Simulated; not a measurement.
# LiGa with a Ga vacancy: unfolded bands, part 3 of 3

Wanted: the spectral function A(k,E) of LiGa with a Ga vacancy along the parent's path.

DFT, PBEsol, plane-wave PAW, default files, scalar-relativistic.

So far. Step 2 (The host crystal): The run ends at a pressure of -0.78 GPa.

## Step 4: Effective bands (continued)

Share of each shell in the spectrum's area (%), by photon energy:

```
shell  21.2 eV  60 eV  1486.7 eV  5414.7 eV  9251.7 eV
Ga 4s      1.1    0.7        3.9       24.1       43.4
Ga 4p     81.7    0.4        3.1        9.0       11.0
Ga 3d      0.0   98.6       93.0       66.9       45.5
Li 2s     16.7    0.2        0.0        0.0        0.0
```

Cross sections used, in Mb an electron:

```csv
shell,21.2 eV,60 eV,1486.7 eV,5414.7 eV,9251.7 eV
Ga 4s,0.0091,0.060,5.8e-4,4.1e-5,1.2e-5
Ga 4p,0.35,0.013,2.1e-4,6.6e-6,1.3e-6
Ga 3d,-,0.76,0.0015,1.1e-5,1.2e-6
Li 2s,0.47,0.060,1.1e-5,1.7e-7,2.9e-8
```

States with weight above 0.08 nearest the zero at Γ of the zone, within the window kept, -8.9 to 3.3 eV (levels that the program groups as degenerate share a row):

```
E (eV)  weight, total
 -3.33           0.14
 -1.68           0.13
  0.87           0.43
  1.22           0.47
  1.66           2.92
  2.64           2.45
```

States with weight above 0.08 nearest the zero at X of the zone, within the window kept, -8.9 to 3.3 eV (levels that the program groups as degenerate share a row):

```
E (eV)  weight, total
 -6.54           0.67
 -6.33           0.99
 -3.33           0.29
 -2.59           1.00
 -1.68           0.96
  0.74           0.67
  0.87           0.86
  1.22           0.18
  2.64           0.18
```

States with weight above 0.08 nearest the zero at U of the zone, within the window kept, -8.9 to 3.3 eV (levels that the program groups as degenerate share a row):

```
E (eV)  weight, total
 -5.56           0.63
 -3.37           0.60
 -2.99           0.35
 -2.60           0.14
 -2.28           0.09
 -2.27           0.13
 -1.41           0.72
 -0.93           0.09
  1.03           0.79
  3.05           0.52
```

States with weight above 0.08 nearest the zero at K of the zone, within the window kept, -8.9 to 3.3 eV (levels that the program groups as degenerate share a row):

```csv
E (eV),"weight, total"
-5.56,0.63
-3.37,0.60
-2.99,0.35
-2.60,0.14
-2.28,0.09
-2.27,0.13
-1.41,0.72
-0.93,0.09
1.03,0.79
3.05,0.52
```

The largest force component on a free atom is 0.010 eV/Å, so the atoms are at rest for these settings too. At the Fermi level the DOS is 1.76 states/eV a cell, and on the broadened curves Ga 4p holds 78 % of the total there.

## Step 5: Another try

In this try the input is made faulty on purpose, to show what that does.

This step: DFT, PBEsol, plane-wave PAW, default files, scalar-relativistic; changed: scf.max_iter = 50.

File input.yaml:

```yaml
crystal:
  lattice:
    - [6.169, 0.0, 0.0]
    - [0.0, 6.169, 0.0]
    - [0.0, 0.0, 6.169]
  atoms:
    - { symbol: Ga, position: [0.25, 0.25, 0.75] }
    - { symbol: Ga, position: [0.25, 0.75, 0.25] }
    - { symbol: Ga, position: [0.75, 0.25, 0.25] }
    - { symbol: Ga, position: [0.5042977507, 0.5042977507, 0.5042977507] }
    - { symbol: Ga, position: [-0.0042977507, -0.0042977507, 0.5042977507] }
    - { symbol: Ga, position: [-0.0042977507, 0.5042977507, -0.0042977507] }
    - { symbol: Ga, position: [0.5042977507, -0.0042977507, -0.0042977507] }
    - { symbol: Li, position: [0.25, 0.25, 0.25] }
    - { symbol: Li, position: [0.75, 0.75, 0.25] }
    - { symbol: Li, position: [0.75, 0.25, 0.75] }
    - { symbol: Li, position: [0.25, 0.75, 0.75] }
    - { symbol: Li, position: [-0.0196495814, -0.0196495814, -0.0196495814] }
    - { symbol: Li, position: [0.5196495814, 0.5196495814, -0.0196495814] }
    - { symbol: Li, position: [0.5196495814, -0.0196495814, 0.5196495814] }
    - { symbol: Li, position: [-0.0196495814, 0.5196495814, 0.5196495814] }
kpoints:
  mp_grid: { grid: [6, 6, 6] }
scf:
  n_extra_bands: 17
  max_iter: 50
hamiltonian:
  xc: pbesol
  pseudopotentials: { kind: paw }
output:
  forces: true
  stress: true
  eigenstates:
    kpoints:
      - [0.0, 0.0, 0.0]
      - [0.0, 0.25, 0.0]
      - [0.0, 0.5, 0.0]
      - [0.0, -0.25, 0.0]
      - [0.125, 0.0, 0.125]
      - [0.25, 0.0, 0.25]
      # [... 10 more points ...]
      - [0.5, 0.0, 0.0]
      - [0.25, 0.0, 0.0]
    e_range: [-9.0, 4.0]
    unfold: { supercell_matrix: [[-1, 1, 1], [1, -1, 1], [1, 1, -1]] }
```

Run with:

```console
$ dft run input.yaml --threads 2 --pin off --max-ram 6144MiB --backend cpu --events-out ev --progress --plain --runs-dir out
```

Numbers of over 12 decimals in the logs are rounded to 6 here.

Log:

```text
Error: YAML parse error: `scf.occupations.method` is required: fixed only where the cell keeps a band gap throughout the run, explicit beside scf.occupations.values (under evaluate: without them), else a smearing such as fermi_dirac (scf.occupations.width is optional; its entry in the input reference gives the default)
```

It took 0.02 s on 2 threads of Arm Neoverse V1, shared host; peak memory 0.023 GiB.

The program refused the input before any cycle.

The program's message: “Error: YAML parse error: `scf.occupations.method` is required: fixed only where the cell keeps a band gap throughout the run, explicit beside scf.occupations.values (under evaluate: without them), els …”

The change that led to it: scf.occupations = null.

## Step 6: Results

```json
{
  "least gap of the main run, on its meshes and path": "under 0.05 eV or none",
  "weight of the stored levels near the edges (6 eV each way at most) held by levels of under half a state": "40 %, in 9.7 levels a point",
  "strongest listed peak within 13 eV of the zero, at 1486.7 eV": "8.0 eV binding, mostly Ga 4s",
  "strongest listed peak within 13 eV of the zero, at 21.2 eV": "1.6 eV binding, mostly Ga 4p"
}
```

In LiGa with a Ga vacancy, 31 % of the unfolded weight of the stored levels near the edges (6 eV each way at most) lies in levels of weight 0.8 or more, which follow one band of the small cell, and 40 % in levels under 0.5; close or degenerate levels can share a band's weight without a visible splitting, and the cell has no clear gap on its mesh. At 21.2 eV the valence spectrum has its highest listed peaks within 10.8 eV at 1.6 eV (Ga 4p), 2.5 eV (Ga 4p), 5.0 eV (Ga 4p) and 8.1 eV (Ga 4p). At 1486.7 eV the valence spectrum has its highest listed peaks within 13 eV at 1.6 eV (Ga 4p), 2.5 eV (Ga 4p), 5.0 eV (Ga 4s), 6.5 eV (Ga 4s) and 8.0 eV (Ga 4s), and the deeper Ga 3d line at 14.8 eV is higher still (without the spin–orbit splitting that a measurement shows). The shell named is the one with most of the intensity, cross sections included, not always the one with most states there. In the main run, from 1486.7 eV towards hard X-rays the Ga 4s share grows by 40 points, as its cross section falls more slowly with photon energy than those of the shells it gains on. Semilocal functionals put filled localised shells such as Ga 3d too near the top of the filled states. Point labels of the unfolded spectra are those of the small cell's ideal zone; band tables of other cells use their own zones, and a strained cell shifts the points a little. One cell of 15 atoms and one direction of each star were sampled; over many such cells the split levels would merge into broadened bands.

[Logs are printed without paths, hosts, clocks, repeated set-up lines and the standing remarks that a program may print on its own settings, such as how far it seeks lower states.]

[Hosts, paths, dates, database ids (printed as entryN), source tags and the programs' standing remarks are cut or masked in the printed files.]

[Maps of the electrostatic potential energy from the program leave out the sawtooth potential of an applied field or a dipole correction, so their vacuum need not be flat; work functions include it.]
